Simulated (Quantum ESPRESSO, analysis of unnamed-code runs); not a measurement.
# Vibrations at H_i in AlP (F-43m) from displaced atoms (Quantum ESPRESSO)

Aim: the highest vibrational modes at H_i in AlP (F-43m), charge +1, from forces under small displacements. Model: a cell of 32 host atoms with 1 H put in.

Program: Quantum ESPRESSO 7.5. Level of theory: Quantum ESPRESSO plane-wave DFT, PBE, GBRV 1.5 PBE potentials; relaxation and finite-displacement force constants of a defect supercell. Results are calculated unless marked as measured.

## (1) Set-up

The cell holds 33 atoms: 16 Al, 16 P and 1 H. Cell: a = 9.536 Å, b = 9.536 Å, c = 9.536 Å, α = 109.5°, β = 109.5°, γ = 109.5°. It derives from AlP. Nearest the centre at fractional (0.125, 0.125, 0.375): H33 at 0.03 Å, P17 at 1.19 Å, Al6 at 1.19 Å, Al13 at 2.98 Å, P22 at 2.99 Å, P26 at 3.00 Å, Al1 at 3.00 Å, Al4 at 3.00 Å. The cell carries charge +1.

The host's cell was relaxed beforehand at this level; the supercell's shortest repeat is 9.5 Å, and it is sampled at the zone centre.

## (2) Relaxation

Harmonic modes want a structure without forces; the start is slightly displaced and has no symmetry.

Contents of pw.in:

```
&CONTROL
  calculation = 'relax'
  prefix = 'pwscf'
  outdir = './tmp'
  pseudo_dir = './pseudo'
  tprnfor = .true.
  disk_io = 'low'
  nstep = 90
  forc_conv_thr = 0.00047
  etot_conv_thr = 0.0001
/
&SYSTEM
  ibrav = 0
  nat = 33
  ntyp = 3
  ecutwfc = 45
  ecutrho = 360
  nbnd = 72
  occupations = 'smearing'
  smearing = 'fd'
  degauss = 0.00073499
  tot_charge = 1
  nosym = .true.
/
&ELECTRONS
  conv_thr = 3d-08
  electron_maxstep = 100
  mixing_beta = 0.5
/
&IONS
  ion_dynamics = 'bfgs'
/
ATOMIC_SPECIES
Al    26.9815 al_pbe_v1.uspp.F.UPF
P     30.9738 p_pbe_v1.5.uspp.F.UPF
H      1.0080 h_pbe_v1.4.uspp.F.UPF
CELL_PARAMETERS angstrom
  -5.5057480874    5.5057480874   -5.5057480874
   5.5057480874    5.5057480874    5.5057480874
   5.5057480874   -5.5057480874   -5.5057480874
ATOMIC_POSITIONS crystal
Al     0.0007803890    0.0004086307    0.0003751098
Al     0.0007314752    0.2481674662    0.7501376580
Al     0.0024961482    0.5019075866    0.5007524184
Al     0.0001811130    0.7498220503    0.2486686252
Al     0.2487723518   -0.0011238988    0.7501834438
Al     0.2487922639    0.2491160447    0.5015705209
Al     0.2507522102    0.4956535055    0.2499189651
Al     0.2479039485    0.7479532242   -0.0006897639
Al     0.5031737223   -0.0000411114    0.5036418904
Al     0.4997795805    0.2492001171    0.2491118348
Al     0.5006821495    0.4972648280   -0.0007514193
Al     0.5025452036    0.7503433612    0.7499982256
Al     0.7519997150    0.0011604256    0.2507506864
Al     0.7500635913    0.2499983138   -0.0002390462
Al     0.7482527127    0.4984349326    0.7464802069
Al     0.7510080764    0.7490631219    0.4977298743
P      0.0016866330    0.0018511737    0.2480878210
P     -0.0006840669    0.2484678204   -0.0024192605
P      0.0010208798    0.5006731076    0.7498334493
P      0.0028799695    0.7528685069    0.5018293288
P      0.2491955099   -0.0003544055    0.0001033513
P      0.2494781287    0.2475936565    0.7486500492
P      0.2533629623    0.5027843435    0.5030272339
P      0.2535953196    0.7497987481    0.2516316276
P      0.4981551527   -0.0007634614    0.7476567424
P      0.5000563445    0.2504933805    0.5014411935
P      0.5026584321    0.5017345518    0.2502422417
P      0.5006448163    0.7500666240   -0.0002491622
P      0.7484980983   -0.0017863395    0.4997469516
P      0.7506988686    0.2509842621    0.2485061026
P      0.7513734517    0.5008775884    0.0004300859
P      0.7491979538    0.7514258645    0.7506385290
H      0.1277719451    0.1237147808    0.3755412219
K_POINTS gamma
```

Launch:

```sh
OMP_NUM_THREADS=1 mpirun -n 4 pw.x -in pw.in > pw.out
```

Log:

```text
[shortened: banners, details of potentials and solvers, and blank lines are left out]
     gamma-point specific algorithms are used
     bravais-lattice index     =            0
     lattice parameter (alat)  =      18.0209  a.u.
     unit-cell volume          =    4505.1121 (a.u.)^3
     number of atoms/cell      =           33
     number of atomic types    =            3
     number of electrons       =       128.00
     number of Kohn-Sham states=           72
     kinetic-energy cutoff     =      45.0000  Ry
     charge density cutoff     =     360.0000  Ry
     scf convergence threshold =      3.0E-08
     mixing beta               =       0.5000
     number of iterations used =            8  plain     mixing
     energy convergence thresh.=      1.0E-04
     force convergence thresh. =      4.7E-04
     Exchange-correlation=  SLA  PW   PBX  PBC
                           (   1   4   3   4   0   0   0)
     nstep                     =           90
     crystal axes: (cart. coord. in units of alat)
               a(1) = (  -0.577350   0.577350  -0.577350 )
               a(2) = (   0.577350   0.577350   0.577350 )
               a(3) = (   0.577350  -0.577350  -0.577350 )
     PseudoPot. # 1 for Al read from file:
     al_pbe_v1.uspp.F.UPF
     Pseudo is Ultrasoft + core correction, Zval =  3.0
[...]
PseudoPot. # 2 for P  read from file:
     p_pbe_v1.5.uspp.F.UPF
     Pseudo is Ultrasoft + core correction, Zval =  5.0
[...]
PseudoPot. # 3 for H  read from file:
     h_pbe_v1.4.uspp.F.UPF
     Pseudo is Ultrasoft, Zval =  1.0
     atomic species   valence    mass     pseudopotential
     Al                3.00    26.98150     Al( 1.00)
     P                 5.00    30.97380     P ( 1.00)
     H                 1.00     1.00800     H ( 1.00)
     No symmetry found
     site n.     atom                  positions (alat units)
         1        Al     tau(   1) = (   0.0000019   0.0004699  -0.0004312  )
         2        Al     tau(   2) = (   0.5759494  -0.2893903  -0.2902349  )
         3        Al     tau(   3) = (   0.5774449   0.0021081  -0.0007742  )
         4        Al     tau(   4) = (   0.5763743   0.2894456   0.2892365  )
[...]
number of k points=     1  Fermi-Dirac smearing, width (Ry)=  0.0007
                       cart. coord. in units 2pi/alat
        k(    1) = (   0.0000000   0.0000000   0.0000000), wk =   2.0000000
     Dense  grid:   259846 G-vectors     FFT dimensions: ( 120, 120, 120)
     Smooth grid:    92053 G-vectors     FFT dimensions: (  80,  80,  80)
     starting charge     128.9580, renormalised to     128.0000
     Self-consistent Calculation
     iteration #  1     ecut=    45.00 Ry     beta= 0.50
     total energy              =    -357.77706693 Ry
     estimated scf accuracy    <       1.89765683 Ry
     iteration #  2     ecut=    45.00 Ry     beta= 0.50
     total energy              =    -358.06587684 Ry
     estimated scf accuracy    <       0.20952715 Ry
     iteration #  3     ecut=    45.00 Ry     beta= 0.50
     total energy              =    -358.08120680 Ry
     estimated scf accuracy    <       0.05841243 Ry
[...]
estimated scf accuracy    <       0.00002251 Ry
     iteration #  8     ecut=    45.00 Ry     beta= 0.50
     total energy              =    -358.08953857 Ry
     estimated scf accuracy    <       0.00000109 Ry
     iteration #  9     ecut=    45.00 Ry     beta= 0.50
     total energy              =    -358.08953902 Ry
     estimated scf accuracy    <       0.00000086 Ry
     iteration # 10     ecut=    45.00 Ry     beta= 0.50
     End of self-consistent calculation
          k = 0.0000 0.0000 0.0000 ( 11440 PWs)   bands (ev):
    -9.7185  -6.3253  -5.1192  -5.0280  -4.9799  -4.9648  -4.9449  -4.9396
    -4.9303  -4.8925  -4.8851  -4.8529  -4.8456  -4.2911  -4.1935  -4.1740
    -2.9993  -0.4939  -0.4634  -0.1346   0.2582   0.3024   0.3986   0.5827
     0.6159   0.6251   0.6307   0.6476   0.6671   0.6694   0.6897   1.3364
[...]
the Fermi energy is     5.9607 ev
!    total energy              =    -358.08953919 Ry
     estimated scf accuracy    <       0.00000002 Ry
     smearing contrib. (-TS)   =       0.00000000 Ry
     internal energy E=F+TS    =    -358.08953919 Ry
     The total energy is F=E-TS. E is the sum of the following terms:
     one-electron contribution =      50.54250184 Ry
     hartree contribution      =      31.61919246 Ry
     xc contribution           =    -164.05221549 Ry
     ewald contribution        =    -276.19901801 Ry
     convergence has been achieved in  10 iterations
     Forces acting on atoms (cartesian axes, Ry/au):
     atom    1 type  1   force =    -0.02395328    0.03515564    0.02657130
     atom    2 type  1   force =     0.00119042    0.00280758    0.01110028
     atom    3 type  1   force =    -0.00011599   -0.00433318    0.00371224
     atom    4 type  1   force =    -0.01916502   -0.01372316   -0.03772066
[...]
Total force =     0.683331     Total SCF correction =     0.000170
     BFGS Geometry Optimization
     Energy error            =      4.7E-01 Ry
     Gradient error          =      3.3E-01 Ry/Bohr
     number of scf cycles    =   1
     number of bfgs steps    =   0
     energy             new  =    -358.0895391943 Ry
     new trust radius        =       0.5000000000 bohr
     new conv_thr            =       0.0000000300 Ry
ATOMIC_POSITIONS (crystal)
Al               0.0011532932        0.0008952620       -0.0018196820
Al               0.0003712395        0.2483411395        0.7497071731
Al               0.0021466546        0.5017143141        0.5005861197
Al               0.0012235664        0.7483933854        0.2494746837
[...]
Self-consistent Calculation
[...]
k = 0.0000 0.0000 0.0000 ( 11440 PWs)   bands (ev):
[...]
the Fermi energy is     5.2703 ev
!    total energy              =    -358.39280162 Ry
[...]
convergence has been achieved in   6 iterations
     Forces acting on atoms (cartesian axes, Ry/au):
[...]
Total force =     0.002104     Total SCF correction =     0.000019
[...]
number of scf cycles    =  18
     number of bfgs steps    =  17
     energy             old  =    -358.3927923678 Ry
     energy             new  =    -358.3928016166 Ry
     CASE: energy            _new < energy            _old
     new trust radius        =       0.0039743936 bohr
[...]
ATOMIC_POSITIONS (crystal)
[...]
Self-consistent Calculation
     iteration #  1     ecut=    45.00 Ry     beta= 0.50
     total energy              =    -358.39280811 Ry
     estimated scf accuracy    <       0.00000314 Ry
     iteration #  2     ecut=    45.00 Ry     beta= 0.50
     total energy              =    -358.39280858 Ry
     estimated scf accuracy    <       0.00000047 Ry
     iteration #  3     ecut=    45.00 Ry     beta= 0.50
     total energy              =    -358.39280867 Ry
     estimated scf accuracy    <       0.00000010 Ry
     iteration #  4     ecut=    45.00 Ry     beta= 0.50
     total energy              =    -358.39280874 Ry
     estimated scf accuracy    <       0.00000001 Ry
     iteration #  5     ecut=    45.00 Ry     beta= 0.50
     total energy              =    -358.39280874 Ry
     estimated scf accuracy    <          2.5E-09 Ry
     iteration #  6     ecut=    45.00 Ry     beta= 0.50
     End of self-consistent calculation
          k = 0.0000 0.0000 0.0000 ( 11440 PWs)   bands (ev):
    -6.6870  -5.9056  -5.1711  -5.1236  -5.1211  -5.0083  -5.0080  -5.0002
    -4.9994  -4.9873  -4.9852  -4.9730  -4.9728  -4.3626  -4.2603  -4.2592
    -1.0017  -0.4266  -0.4260  -0.0492   0.2482   0.4363   0.4388   0.5224
     0.5237   0.5413   0.5473   0.5781   0.5800   0.6056   0.6059   1.2980
[...]
the Fermi energy is     5.2706 ev
!    total energy              =    -358.39280874 Ry
     estimated scf accuracy    <          1.1E-10 Ry
     smearing contrib. (-TS)   =       0.00000000 Ry
     internal energy E=F+TS    =    -358.39280874 Ry
     The total energy is F=E-TS. E is the sum of the following terms:
     one-electron contribution =      51.49797095 Ry
     hartree contribution      =      31.30588882 Ry
     xc contribution           =    -163.95274563 Ry
     ewald contribution        =    -277.24392289 Ry
     convergence has been achieved in   6 iterations
     Forces acting on atoms (cartesian axes, Ry/au):
     atom    1 type  1   force =    -0.00029593    0.00016436    0.00030394
     atom    2 type  1   force =    -0.00001677    0.00019333    0.00014173
     atom    3 type  1   force =    -0.00000072   -0.00014703   -0.00011802
     atom    4 type  1   force =    -0.00020041   -0.00015786   -0.00017514
[...]
Total force =     0.001798     Total SCF correction =     0.000009
     Energy error            =      7.1E-06 Ry
     Gradient error          =      4.6E-04 Ry/Bohr
     bfgs converged in  19 scf cycles and  18 bfgs steps
     (criteria: energy <  1.0E-04 Ry, force <  4.7E-04 Ry/Bohr)
     End of BFGS Geometry Optimization
     Final energy             =    -358.3928087413 Ry
Begin final coordinates
ATOMIC_POSITIONS (crystal)
Al              -0.0027282819       -0.0036548872       -0.0150331064
Al              -0.0006958784        0.2523735263        0.7511006424
Al              -0.0005160838        0.5011173904        0.5024448133
Al              -0.0031306099        0.7342715672        0.2460131988
[...]
End final coordinates
   JOB DONE.
```

Wall time 3.8 min (4 MPI ranks of Arm Neoverse V1, shared host); peak memory 1.4 GiB; 15 min of CPU time.

The steps of the relaxation:

```tsv
step	energy less that of the first step (eV)
0	0.0000
1	-3.1513
2	-3.7347
3	-3.9342
4	-4.0651
5	-4.1007
6	-4.1113
7	-4.1167
8	-4.1195
9	-4.1213
10	-4.1230
11	-4.1245
12	-4.1252
13	-4.1255
14	-4.1256
15	-4.1258
16	-4.1260
17	-4.1261
18	-4.1262
```

The atoms that moved most (Å):

```tsv
atom	dx	dy	dz	length
Al6	0.305	0.337	-0.311	0.550
P17	-0.229	-0.257	0.212	0.404
H33	-0.113	-0.085	0.084	0.165
Al4	-0.082	-0.089	-0.053	0.132
Al1	-0.088	0.043	0.082	0.128
Al13	0.044	-0.087	0.081	0.127
P22	0.054	-0.015	-0.037	0.067
P26	-0.038	0.044	-0.034	0.067
```

Final coordinates:

```
CELL_PARAMETERS angstrom
-5.50575 5.50575 -5.50575
5.50575 5.50575 5.50575
5.50575 -5.50575 -5.50575
ATOMIC_POSITIONS crystal
Al 0.99727 0.99635 0.98497
Al 0.99930 0.25237 0.75110
Al 0.99948 0.50112 0.50244
Al 0.99687 0.73427 0.24601
Al 0.25293 0.99887 0.75086
Al 0.30760 0.30736 0.55749
Al 0.25306 0.50072 0.24891
Al 0.24903 0.75030 0.00043
Al 0.50130 0.99873 0.50230
Al 0.50145 0.25213 0.24885
Al 0.50300 0.50232 0.00510
Al 0.50297 0.75491 0.75232
Al 0.73676 0.99733 0.24738
Al 0.75091 0.24764 0.00032
Al 0.75566 0.50233 0.75221
Al 0.75097 0.75036 0.49777
P 0.95917 0.95775 0.20809
P 0.00222 0.25133 0.00136
P 0.00208 0.50137 0.75136
P 0.00221 0.75133 0.50132
P 0.25219 0.00135 0.00112
P 0.25146 0.25113 0.75691
P 0.25156 0.50668 0.50111
P 0.25208 0.75089 0.25139
P 0.50173 0.00105 0.75117
P 0.50708 0.25102 0.50108
P 0.50192 0.50107 0.25127
P 0.49563 0.74692 0.99694
P 0.75178 0.00169 0.50167
P 0.75195 0.25165 0.25173
P 0.74663 0.49340 0.99594
P 0.74690 0.74634 0.74381
H 0.11235 0.10569 0.35759
```

First to last step the energy falls by 4.126 eV; the largest move, 0.55 Å, is that of Al6.

## (3) Displaced atoms

Forces at +u and −u give one row of force constants by a central difference; the threshold is tighter, since small differences of forces are read.

8 atoms, the light atom and those nearest to it (Al1, Al4, Al6, Al13, P17, P22, P26 and H33) are moved by ±0.015 Å along x, y and z, one at a time: 48 runs. The first:

Contents of pw.in:

```
&CONTROL
  calculation = 'scf'
  prefix = 'pwscf'
  outdir = './tmp'
  pseudo_dir = './pseudo'
  tprnfor = .true.
  disk_io = 'low'
/
&SYSTEM
  ibrav = 0
  nat = 33
  ntyp = 3
  ecutwfc = 45
  ecutrho = 360
  nbnd = 72
  occupations = 'smearing'
  smearing = 'fd'
  degauss = 0.00073499
  tot_charge = 1
  nosym = .true.
/
&ELECTRONS
  conv_thr = 7d-10
  electron_maxstep = 100
  mixing_beta = 0.5
  startingpot = 'file'
  startingwfc = 'file'
/
ATOMIC_SPECIES
Al    26.9815 al_pbe_v1.uspp.F.UPF
P     30.9738 p_pbe_v1.5.uspp.F.UPF
H      1.0080 h_pbe_v1.4.uspp.F.UPF
CELL_PARAMETERS angstrom
  -5.5057480874    5.5057480874   -5.5057480874
   5.5057480874    5.5057480874    5.5057480874
   5.5057480874   -5.5057480874   -5.5057480874
ATOMIC_POSITIONS crystal
Al    -0.0027282819   -0.0022926745   -0.0136708937
Al    -0.0006958784    0.2523735263    0.7511006424
[... 3 atom lines left out ...]
Al     0.3076001971    0.3073576873    0.5574905639
[... 10 atom lines left out ...]
P     -0.0408278932   -0.0422461113    0.2080855383
[... 4 atom lines left out ...]
P      0.2514557178    0.2511278531    0.7569058369
P      0.2515585755    0.5066774396    0.5011065867
[... 2 atom lines left out ...]
P      0.5070839314    0.2510156790    0.5010761374
[... 6 atom lines left out ...]
H      0.1123524102    0.1056918135    0.3575937867
K_POINTS gamma
```

Log:

```text
[shortened: banners, details of potentials and solvers, and blank lines are left out]
[banner, memory and clock lines left out]
     gamma-point specific algorithms are used
     bravais-lattice index     =            0
     lattice parameter (alat)  =      18.0209  a.u.
     unit-cell volume          =    4505.1121 (a.u.)^3
     number of atoms/cell      =           33
     number of atomic types    =            3
     number of electrons       =       128.00
     number of Kohn-Sham states=           72
     kinetic-energy cutoff     =      45.0000  Ry
     charge density cutoff     =     360.0000  Ry
     scf convergence threshold =      7.0E-10
     mixing beta               =       0.5000
     number of iterations used =            8  plain     mixing
     Exchange-correlation=  SLA  PW   PBX  PBC
                           (   1   4   3   4   0   0   0)
     crystal axes: (cart. coord. in units of alat)
               a(1) = (  -0.577350   0.577350  -0.577350 )
[...]
The initial density is read from file :
     ./tmp/pwscf.save/charge-density
     Self-consistent Calculation
     iteration #  1     ecut=    45.00 Ry     beta= 0.50
     total energy              =    -358.39241153 Ry
     estimated scf accuracy    <       0.00089981 Ry
     iteration #  2     ecut=    45.00 Ry     beta= 0.50
[...]
total energy              =    -358.39271183 Ry
     estimated scf accuracy    <       0.00000001 Ry
     iteration #  9     ecut=    45.00 Ry     beta= 0.50
[...]
k = 0.0000 0.0000 0.0000 ( 11440 PWs)   bands (ev):
    -6.6903  -5.9146  -5.1708  -5.1225  -5.1209  -5.0082  -5.0075  -5.0015
[...]
the Fermi energy is     5.2694 ev
!    total energy              =    -358.39271183 Ry
     estimated scf accuracy    <          5.1E-10 Ry
[...]
convergence has been achieved in   9 iterations
     Forces acting on atoms (cartesian axes, Ry/au):
     atom    1 type  1   force =    -0.00654119   -0.00008345   -0.00000263
[...]
Total force =     0.008104     Total SCF correction =     0.000044
```

The job ended after 14 s (4 MPI ranks; peak memory 1.2 GiB).

Force on H33 when it is itself moved (eV/Å):

```tsv
move	Fx	Fy	Fz
−x	0.0918	0.0919	-0.0925
+x	-0.1006	-0.0971	0.0991
−y	0.0915	0.0990	-0.0961
+y	-0.0975	-0.1061	0.1022
−z	-0.0987	-0.1013	0.1097
+z	0.0930	0.0970	-0.1013
```

The 48 runs took 11 min together.

## (4) The modes

The force constants among the moved atoms are symmetrised, corrected on the diagonal by the sum over all atoms, weighted by the masses and diagonalised.

Frequencies (cm⁻¹): 136, 142, 156, 174, 234, 250, 268, 269, 292, 308, 309, 327, 331, 334, 335, 348, 360, 362, 364, 420, 433, 443, 469, 2329.

The highest, neighbours within 1.3 cm⁻¹ together:

```tsv
mode (cm⁻¹)	modes	mostly on	share
2329	1	H33	0.98
469	1	Al6	0.52
443	1	3 Al atoms	0.45
433	1	P17 and 3 Al	0.82
420	1	4 Al atoms	0.54
364	1	3 Al atoms	0.75
362	1	3 Al atoms	0.90
360	1	3 Al atoms	0.79
```

With one mass changed (modes that lie mostly on that atom and can be followed):

```tsv
atom	new mass (u)	mode (cm⁻¹)	with the new mass (cm⁻¹)	old over new
H33	2.014	2329	1667	1.397
```

## (5) Outcome

```yaml
atoms_displaced: 8
highest_modes: 2329, 469, 443, 433 cm⁻¹
highest_mode_lies_on: H33, share 0.98
```

What this shows: The highest mode lies at 2329 cm⁻¹, with a share of 0.98 on H33. In the relaxed cell the nearest neighbours of H33 are P17 at 1.43 Å, Al6 at 1.90 Å and Al4 at 3.00 Å. A mass of 2.01 u on H33 moves the 2329 cm⁻¹ mode to 1667 cm⁻¹, a ratio of 1.397 against 1.414 for the atom alone on a fixed wall. The host's spectrum isn't part of this session; modes inside it are discrete here only because the other atoms are held. The runs told in this session's steps took 15 min of wall time together, on 4 MPI ranks. Limits: harmonic modes at zero temperature, one cell at the zone centre, and PBE's own bond lengths, which move frequencies by a few per cent; hydrogen in a bridge or a short hydrogen bond is strongly anharmonic, and modes on the outer displaced atoms depend on the cut.

[Logs are printed without paths, hosts, clocks, repeated set-up lines and the standing remarks that a program may print on its own settings, such as how far it seeks lower states.]

[Hosts, paths, dates, database ids (printed as entryN), source tags and the programs' standing remarks are cut or masked in the printed files.]
